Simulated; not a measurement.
# PtSe2 (Sudovikovite, P-3m1): phonons up a ladder of methods, part 2 of 3

Aim: how much do the phonons of PtSe2 (Sudovikovite, P-3m1) hang on the functional and the potentials, and what does each cost?

DFT PBEsol, scalar-relativistic, plane waves, PAW; PAW set soft_1 (the session's first sound run).

So far. Step 3 (Relaxing to small forces for the phonons): The largest force component left is 0.17 meV/Å and the pressure is 0.000 GPa, within the tolerances set. The cell now holds 19.84 Å³/atom.

The database entry behind the starting cell has ideal inner coordinates that were not refined, so it need not match the best structure at ambient conditions.

## (4) Phonons at this level, cutoff 420 eV, occupations Methfessel-Paxton

Phonons at the base level, against which the other rungs are read.

File input.yaml:

```yaml
crystal:
  lattice:
    - [3.7601347581, 0.0, 0.0]
    - [-1.8800673791, 3.2563722222, 0.0]
    - [0.0, 0.0, 4.8605206438]
  atoms:
    - { symbol: Pt, position: [0.0, 0.0, 0.0] }
    - { symbol: Se, position: [0.3333333333, 0.6666666667, 0.2609208144] }
    - { symbol: Se, position: [0.6666666667, 0.3333333333, 0.7390791856] }
kpoints:
  mp_grid: { grid: [15, 15, 8] }
hamiltonian:
  xc: pbesol
  pseudopotentials: { kind: paw, paw: { folder: soft_1 }, xc_functional: pbe }
scf:
  occupations: { method: methfessel_paxton, width: 0.2 }
output:
  eigenvalues: true
phonons:
  method: dfpt
```

Run with:

```console
$ dft run input.yaml --threads 8 --pin off --max-ram 16384MiB --backend cpu --events-out ev --progress --plain --runs-dir out
```

Numbers of over 12 decimals in the logs are rounded to 6 here.

Output:

```text
[...]
Crystal: 3 atoms, lattice volume = 59.514 Å³
Basis set: ecut = 420 eV, 1169 PW (Γ), exchange–correlation on 54×54×72 points (8 copies of the dense FFT grid, shifted against one another)
Bands: 30, of which v1, the nominal top of the filled ones, is band 25 counted from 1 (24 counted from 0)
Symmetry: 12 space group operations
k-points: 488 of 1800 (irreducible under 2 space group operations, time reversal used)
[...]
SCF iter   1: F=—  HF=-23235.274604 eV  |F-HF|=—  |Δ(HF+E_count)|=         —  Δρ=5.05e-2  dr2=7.85e-1  ethr=3.10e-3  ⟨swp⟩=5.0  Hψ=53143  notcnv=0
[...]
SCF iter  13: F=-23235.051606 eV  HF=-23235.051606 eV  |F-HF|=3.64e-12  |Δ(HF+E_count)|=  5.82e-11  S|Δr|=    0.00e0  Δρ=1.02e-7  dr2=4.87e-12  ethr=1.00e-12  ⟨swp⟩=6.5  Hψ=72946  notcnv=0
SCF 1 converged in 13 iterations: F = -23235.051606 eV  dr2 = 4.87e-12
[...]
DFPT response loops at Γ: preconditioner auto → Kerker (q_TF=auto, 2.650 Å⁻¹) (partly filled bands, converged f_vac=0.020); β = 1.00, the filter's whole step (`scf.mixing.beta` (0.50) is not read by the response loops under this deck's `scf.mixing.preconditioner`; to damp them name `kerker` or `kerker_dos`, under which they read `scf.mixing.beta`, and type it under 1.00, their step now; both keys bind the ground state too); Broyden in place of MSR1
SCF converged after 13 iterations
[...]
Free energy (F): -23235.051606 eV
[...]
Internal energy: -23235.052723 eV  (E = F + TS)
E sigma→0 (E₀):  -23235.051886 eV
Entropy (-TS):   0.001117 eV (0.372 meV/atom)
Fermi energy:    13.145800 eV
[...]
--- Band table (eV; the first three rows and the last of 488) ---
  k-point 0: bands = [... 21 lower, 10.6729, 12.1278, 12.1278, 13.8900, 14.3412, 14.3412, 16.4207, 17.2076, ... 1 higher]
  k-point 1: bands = [... 21 lower, 10.6618, 12.0146, 12.0146, 13.4275, 14.5148, 14.5148, 16.5871, 17.6485, ... 1 higher]
  k-point 2: bands = [... 21 lower, 10.6074, 11.7781, 11.7781, 12.5143, 14.9165, 14.9165, 17.0548, 18.4989, ... 1 higher]
  k-point 487: bands = [... 21 lower, 9.8293, 10.0673, 10.6244, 11.8472, 13.8719, 14.3888, 17.8100, 20.0660, ... 1 higher]
--- Phonons (Γ-DFPT): 4 representative perturbations + reference, on 488 of 1800 k-points (Σ response iterations 12) ---
  k mesh reduced under 2 symmetry operations, with k and −k counted as one. Each operation leaves every solved perturbation unchanged. A smaller set is not used because it would not reduce the number of displacements times k-points to solve
  ASR residual: 7.193e-5 → 0.000e0 eV/Å²; symmetrization residual: 1.348e-5 eV/Å²
  ASR residual per site (eV/Å²): 7.19e-5 4.03e-5 4.03e-5
  Γ frequencies (cm⁻¹): 0.00 0.00 0.00 163.46 163.46 202.08 213.28 213.28 217.88
  non-analytic LO–TO correction: not included (Born effective charges unavailable; polar crystals: no LO–TO splitting at Γ)
```

Run time: 66 s. Hardware: 8 threads of Arm Neoverse V1, shared host; peak memory 2.7 GiB.

In the SCF lines HF is the Harris–Foulkes energy and dr2 the Hartree energy of the density residual, in eV; the loop may stop once dr2 is under the threshold and the program's other checks hold. Hψ counts applications of the Hamiltonian.

Numbers from this step:

| Quantity | Value |
| --- | --- |
| sum-rule residual before enforcement | 7.19e-5 eV/Å² |
| point group | -3m |
| highest optical mode at the zone centre (no LO-TO term) | 217.9 cm⁻¹ |
| lowest optical zone-centre mode | 163.5 cm⁻¹ |

Patterns of degenerate modes are one choice out of their space. The modes at Γ (shares of kinetic energy by element, %):

| mode | frequency (cm⁻¹) | symmetry | Pt % | Se % |
| --- | --- | --- | --- | --- |
| 1 | 0.0 | acoustic | 55 | 45 |
| 2 | 0.0 | acoustic | 55 | 45 |
| 3 | 0.0 | acoustic | 55 | 45 |
| 4 | 163.5 | Eg | 0 | 100 |
| 5 | 163.5 | Eg | 0 | 100 |
| 6 | 202.1 | A1g | 0 | 100 |
| 7 | 213.3 | Eu | 45 | 55 |
| 8 | 213.3 | Eu | 45 | 55 |
| 9 | 217.9 | A2u | 45 | 55 |

Displacements in mode 5 (163.5 cm⁻¹), the largest set to 1:
```
Pt1  0.00  0.00  0.00
Se2 -1.00  0.20  0.00
Se3  1.00 -0.20  0.00
```

Displacements in mode 7 (213.3 cm⁻¹), the largest set to 1:
```
Pt1  0.81  0.00  0.00
Se2 -1.00  0.00  0.00
Se3 -1.00  0.00  0.00
```

Acoustic zeros apart, the lowest mode solved is real, 163 cm⁻¹.

## (5) Relaxation at the next level, cutoff 420 eV, level LDA, PAW; PAW set soft 1

LDA is the simplest rung. It overbinds, so a smaller cell is to be expected. The cell is relaxed at this level first, starting from the base cell; the level goes from PBEsol, PAW; PAW set soft_1 to LDA, PAW; PAW set soft_1.

This step: DFT LDA, scalar-relativistic, plane waves, PAW; PAW set soft_1.

input.yaml: that of step 4 with these lines changed.

```diff
@@ -12,3 +12,3 @@
 hamiltonian:
-  xc: pbesol
+  xc: lda
   pseudopotentials: { kind: paw, paw: { folder: soft_1 }, xc_functional: pbe }
@@ -17,4 +17,9 @@
 output:
+  forces: true
+  stress: true
   eigenvalues: true
-phonons:
-  method: dfpt
+relax:
+  adjacent_minimum: "off"
+  f_tol: 0.001
+  max_steps: 60
+  cell: { stress_tol: 0.01 }
```

Output:

```text
[...]
Crystal: 3 atoms, lattice volume = 59.514 Å³
Basis set: ecut = 420 eV, 1169 PW (Γ)
Bands: 30, of which v1, the nominal top of the filled ones, is band 25 counted from 1 (24 counted from 0)
Symmetry: 12 space group operations
[...]
k-points: 192 of 1800
[...]
--- Relaxed structure (6 steps of the walk, 6 accepted, 1 SCFs on fresh bases) ---
[...]
cell:  # Å, volume = 57.7104 Å³
    - [3.741319, 2.8723089442228154e-11, 1.7765463193369596e-18]
    - [-1.870659, 3.240077, -3.553092638673928e-18]
    - [2.296444307288369e-18, -3.977558216905268e-18, 4.760736]
  atoms:
    - { symbol: Pt, position: [0, 0, 0.0] }
    - { symbol: Se, position: [0.333333, 0.666667, 0.264647] }
    - { symbol: Se, position: [0.666667, 0.333333, 0.735353] }
[key lines of the parts left out:]
SCF converged after 6 iterations
Free energy (F): -23014.078001 eV
Fermi energy:    13.546811 eV
P = ⅓ Tr σ = 0.0045 GPa (0.045 kbar)
```

Wall time 18 s (8 threads); peak memory 0.63 GiB.

Step by step:

| step | energy less that of the first step (eV) | largest force component (eV/Å) | pressure (GPa) | volume (Å³) |
| --- | --- | --- | --- | --- |
| 1 | 0.0000 | 0.1330 | -2.60 | 59.51 |
| 2 | -0.0019 | 0.0060 | 2.37 | 56.41 |
| 3 | -0.0121 | 0.0058 | -0.10 | 57.92 |
| 4 | -0.0123 | 0.0021 | 0.00 | 57.77 |
| 5 | -0.0123 | 0.0002 | 0.01 | 57.71 |
| 6 | -0.0123 | 0.0001 | 0.00 | 57.71 |
| 7* | -0.0119 | 0.0003 | 0.00 | 57.71 |

Relaxation steps marked * repeat the geometry before them on a plane-wave basis chosen anew for their cell, so energy and pressure can jump there.

Forces are held to the 12 operations that the run works with; a distortion that breaks them can't arise in this run.

| conventional cell, symmetrised | before | after | change |
| --- | --- | --- | --- |
| a (Å) | 3.760 | 3.741 | -0.5 % |
| b (Å) | 3.760 | 3.741 | -0.5 % |
| c (Å) | 4.861 | 4.761 | -2.1 % |
| volume (Å³/atom) | 19.84 | 19.24 | -3.0 % |

The atoms that moved most (Å, as changes of fractional coordinates times the final cell):

```
atom     dx     dy      dz  length
 Se2  0.000  0.000   0.018   0.018
 Se3  0.000  0.000  -0.018   0.018
```

Final coordinates:

```xyz
3
Lattice="3.7413 0.0000 0.0000 -1.8707 3.2401 0.0000 0.0000 0.0000 4.7607" Properties=species:S:1:pos:R:3 pbc="T T T"
Pt    0.0000    0.0000    0.0000
Se    0.0000    2.1601    1.2599
Se    1.8707    1.0800    3.5008
```

This step gave:

```yaml
pressure: 0.004516 GPa
volume_per_atom: 19.24 Å³
```

The volume is 19.24 Å³/atom, -3.0 % against the base level.

## (6) Phonons at this level, cutoff 420 eV, occupations Methfessel-Paxton (run 2)

Phonons at this level's own cell.

input.yaml, the sections that differ from step 5:

```yaml
crystal:
  lattice:
    - [3.7413187559, 0.0, 0.0]
    - [-1.870659378, 3.2400770863, 0.0]
    - [0.0, 0.0, 4.7607358725]
  atoms:
    - { symbol: Pt, position: [0.0, 0.0, 0.0] }
    - { symbol: Se, position: [0.3333333333, 0.6666666667, 0.2646467794] }
    - { symbol: Se, position: [0.6666666667, 0.3333333333, 0.7353532206] }
output:
  eigenvalues: true
phonons:
  method: dfpt
# kpoints, hamiltonian, scf: as in step 5
# relax: removed
```

Output:

```text
[...]
Crystal: 3 atoms, lattice volume = 57.710 Å³
Basis set: ecut = 420 eV, 1119 PW (Γ), exchange–correlation on 54×54×64 points (8 copies of the dense FFT grid, shifted against one another)
Bands: 30, of which v1, the nominal top of the filled ones, is band 25 counted from 1 (24 counted from 0)
Symmetry: 12 space group operations
k-points: 488 of 1800 (irreducible under 2 space group operations, time reversal used)
[...]
k-point 2: bands = [... 21 lower, 10.9927, 12.1250, 12.1250, 12.9652, 15.3309, 15.3309, 17.4203, 19.0482, ... 1 higher]
  k-point 487: bands = [... 21 lower, 10.1859, 10.4233, 11.0034, 12.2597, 14.3334, 14.8480, 18.2523, 20.5005, ... 1 higher]
[...]
ASR residual: 6.759e-5 → 0.000e0 eV/Å²; symmetrization residual: 1.545e-5 eV/Å²
  ASR residual per site (eV/Å²): 6.76e-5 5.54e-5 5.54e-5
  Γ frequencies (cm⁻¹): 0.00 0.00 0.00 165.29 165.29 208.90 217.49 217.49 220.57
[...]
[key lines of the parts left out:]
SCF converged after 13 iterations
Free energy (F): -23014.078003 eV
Fermi energy:    13.546810 eV
```

Run time: 65 s. Hardware: 8 threads; peak memory 2.6 GiB; 7.7 min of CPU time.

The highest optical mode at the zone centre (no LO-TO term) is 220.6 cm⁻¹, +2.7 cm⁻¹ against the base run, at a volume -3.0 % from the base. Acoustic zeros apart, the lowest mode solved is real, 165 cm⁻¹.

## (7) Relaxation at the next level, cutoff 420 eV, level PBE, PAW; PAW set soft 1

PBE is the common GGA; it tends to give cells a little large. The cell is relaxed at this level first, starting from the base cell; the level goes from PBEsol, PAW; PAW set soft_1 to PBE, PAW; PAW set soft_1.

This step: DFT PBE, scalar-relativistic, plane waves, PAW; PAW set soft_1.

File input.yaml:

```yaml
crystal:
  lattice:
    - [3.7601347581, 0.0, 0.0]
    - [-1.8800673791, 3.2563722222, 0.0]
    - [0.0, 0.0, 4.8605206438]
  atoms:
    - { symbol: Pt, position: [0.0, 0.0, 0.0] }
    - { symbol: Se, position: [0.3333333333, 0.6666666667, 0.2609208144] }
    - { symbol: Se, position: [0.6666666667, 0.3333333333, 0.7390791856] }
kpoints:
  mp_grid: { grid: [15, 15, 8] }
hamiltonian:
  xc: pbe
  pseudopotentials: { kind: paw, paw: { folder: soft_1 } }
scf:
  occupations: { method: methfessel_paxton, width: 0.2 }
output:
  forces: true
  stress: true
  eigenvalues: true
relax:
  adjacent_minimum: "off"
  f_tol: 0.001
  max_steps: 60
  cell: { stress_tol: 0.01 }
```

Output:

```text
Engine: dft, aarch64-unknown-linux-gnu
Pseudopotentials: kind: paw
Pseudopotential: Pt, paw, valence charge 18, recommended cutoff 420 eV (normal), soft_1/Pt.paw
Pseudopotential: Se, paw, valence charge 16, recommended cutoff 420 eV (normal), soft_1/Se.paw
Functional definition: PBE
  parameter kappa = 0.804
  parameter beta = 0.066725
  exchange = pbe_x(kappa = kappa, mu = beta*pi^2/3)
[...]
cell:  # Å, volume = 79.0810 Å³
    - [3.751622, 2.880219446527927e-11, -2.3137588380540737e-17]
    - [-1.875811, 3.249000, 4.627517676108045e-17]
    - [-2.990869562055946e-17, 5.1803380402002174e-17, 6.487886]
  atoms:
    - { symbol: Pt, position: [0, 0, -4.609968054886374e-19] }
    - { symbol: Se, position: [0.333333, 0.666667, 0.201389] }
    - { symbol: Se, position: [0.666667, 0.333333, 0.798611] }
[key lines of the parts left out:]
SCF converged after 5 iterations
Free energy (F): -23464.081522 eV
Fermi energy:    8.519190 eV
P = ⅓ Tr σ = 0.0001 GPa (0.001 kbar)
```

The job ended after 82 s (8 threads; peak memory 0.72 GiB).

The run was cut off at its time limit.

## (8) Relaxation at the next level, cutoff 420 eV, level PBE+D3(BJ), PAW; PAW set soft 1

PBE is the common GGA; it tends to give cells a little large. A dispersion correction is added, which pulls weakly bound parts together and so changes the cell and the soft modes. The cell is relaxed at this level first, starting from the base cell; the level goes from PBEsol, PAW; PAW set soft_1 to PBE+D3(BJ), PAW; PAW set soft_1. More than one thing changes, so a shift can't be laid on one alone.

This step: DFT PBE+D3(BJ), scalar-relativistic, plane waves, PAW; PAW set soft_1.

input.yaml: that of step 7 with these lines changed.

```diff
@@ -13,2 +13,3 @@
   xc: pbe
+  dispersion: d3bj
   pseudopotentials: { kind: paw, paw: { folder: soft_1 } }
```

Output:

```text
[...]
Crystal: 3 atoms, lattice volume = 59.514 Å³
Basis set: ecut = 420 eV, 1169 PW (Γ), exchange–correlation on 54×54×72 points (8 copies of the dense FFT grid, shifted against one another)
Bands: 30, of which v1, the nominal top of the filled ones, is band 25 counted from 1 (24 counted from 0)
Symmetry: 12 space group operations
[...]
k-points: 192 of 1800
[...]
--- Relaxed structure (5 steps of the walk, 4 accepted, 1 SCFs on fresh bases) ---
[...]
cell:  # Å, volume = 59.3669 Å³
    - [3.771593, 2.8955511191050377e-11, 3.811681951450057e-19]
    - [-1.885796, 3.266295, -7.623363902900051e-19]
    - [4.927152882716931e-19, -8.534079129373801e-19, 4.819082]
  atoms:
    - { symbol: Pt, position: [0, 0, 0] }
    - { symbol: Se, position: [0.333333, 0.666667, 0.265632] }
    - { symbol: Se, position: [0.666667, 0.333333, 0.734368] }
[key lines of the parts left out:]
SCF converged after 6 iterations
Free energy (F): -23465.446084 eV
Fermi energy:    13.309763 eV
P = ⅓ Tr σ = 0.0016 GPa (0.016 kbar)
```

Run time: 15 s. Hardware: 8 threads; peak memory 0.64 GiB; 1.9 min of CPU time.

Step by step:

```csv
step,energy less that of the first step (eV),largest force component (eV/Å),pressure (GPa),volume (Å³)
1,0.0000,0.2421,1.32,59.51
2,0.0007,0.2622,-0.62,59.06
3,-0.0055,0.0088,-0.11,59.51
4,-0.0056,0.0043,-0.01,59.40
5,-0.0057,0.0002,0.00,59.37
6*,-0.0056,0.0002,0.00,59.37
```

Relaxation steps marked * repeat the geometry before them on a plane-wave basis chosen anew for their cell, so energy and pressure can jump there. Relaxation step 2 was tried and not accepted.

Forces are held to the 12 operations that the run works with; a distortion that breaks them can't arise in this run.

```csv
"conventional cell, symmetrised",before,after,change
a (Å),3.760,3.772,+0.3 %
b (Å),3.760,3.772,+0.3 %
c (Å),4.861,4.819,-0.9 %
volume (Å³/atom),19.84,19.79,-0.2 %
```

The atoms that moved most (Å, as changes of fractional coordinates times the final cell):

```
atom     dx     dy      dz  length
 Se3  0.000  0.000  -0.023   0.023
 Se2  0.000  0.000   0.023   0.023
```

Final coordinates:

```xyz
3
Lattice="3.7716 0.0000 0.0000 -1.8858 3.2663 0.0000 0.0000 0.0000 4.8191" Properties=species:S:1:pos:R:3 pbc="T T T"
Pt    0.0000    0.0000    0.0000
Se    0.0000    2.1775    1.2801
Se    1.8858    1.0888    3.5390
```

The volume is 19.79 Å³/atom, -0.2 % against the base level.

## (9) Phonons at this level, cutoff 420 eV, occupations Methfessel-Paxton (run 3)

Phonons at this level's own cell.

input.yaml, the sections that differ from step 8:

```yaml
crystal:
  lattice:
    - [3.7715927782, 0.0, 0.0]
    - [-1.8857963891, 3.2662951586, 0.0]
    - [0.0, 0.0, 4.819081579]
  atoms:
    - { symbol: Pt, position: [0.0, 0.0, 0.0] }
    - { symbol: Se, position: [0.3333333333, 0.6666666667, 0.265632134] }
    - { symbol: Se, position: [0.6666666667, 0.3333333333, 0.734367866] }
output:
  eigenvalues: true
phonons:
  method: dfpt
# kpoints, hamiltonian, scf: as in step 8
# relax: removed
```

Output:

```text
[...]
Crystal: 3 atoms, lattice volume = 59.367 Å³
Basis set: ecut = 420 eV, 1169 PW (Γ), exchange–correlation on 54×54×72 points (8 copies of the dense FFT grid, shifted against one another)
Bands: 30, of which v1, the nominal top of the filled ones, is band 25 counted from 1 (24 counted from 0)
Symmetry: 12 space group operations
k-points: 488 of 1800 (irreducible under 2 space group operations, time reversal used)
[...]
pairwise dispersion correction: d3bj (s6 = 1.0, s8 = 0.7875, a1 = 0.4289, a2_bohr = 4.4407), with the weights of each atom's references fixed at the reference crystal's, and the forces and stress that the weights' published response gives there kept as a pressure on the atom's counted neighbours (hamiltonian.dispersion)
  ASR residual per site (eV/Å²): 1.43e-5 3.29e-5 3.29e-5
  Γ frequencies (cm⁻¹): 0.00 0.00 0.00 160.82 160.82 204.97 211.76 211.76 216.67
[...]
[key lines of the parts left out:]
SCF converged after 13 iterations
Free energy (F): -23465.446084 eV
Fermi energy:    13.309763 eV
```

Wall time 65 s (8 threads); peak memory 2.7 GiB.

Patterns of degenerate modes are one choice out of their space. The modes at Γ (shares of kinetic energy by element, %):

```csv
mode,frequency (cm⁻¹),symmetry,Pt %,Se %
1,0.0,acoustic,55,45
2,0.0,acoustic,55,45
3,0.0,acoustic,55,45
4,160.8,Eg,0,100
5,160.8,Eg,0,100
6,205.0,A1g,0,100
7,211.8,Eu,45,55
8,211.8,Eu,45,55
9,216.7,A2u,45,55
```

Displacements in mode 5 (160.8 cm⁻¹), the largest set to 1:
```
Pt1  0.00  0.00  0.00
Se2  1.00  0.19  0.00
Se3 -1.00 -0.19  0.00
```

Displacements in mode 9 (216.7 cm⁻¹), the largest set to 1:
```
Pt1  0.00  0.00  0.81
Se2  0.00  0.00 -1.00
Se3  0.00  0.00 -1.00
```

The highest optical mode at the zone centre (no LO-TO term) is 216.7 cm⁻¹, -1.2 cm⁻¹ against the base run, at a volume -0.2 % from the base. Acoustic zeros apart, the lowest mode solved is real, 161 cm⁻¹.

(Continued in part 3 of 3.)

[Logs are printed without paths, hosts, clocks, repeated set-up lines and the standing remarks that a program may print on its own settings, such as how far it seeks lower states.]

[Hosts, paths, dates, database ids (printed as entryN), source tags and the programs' standing remarks are cut or masked in the printed files.]
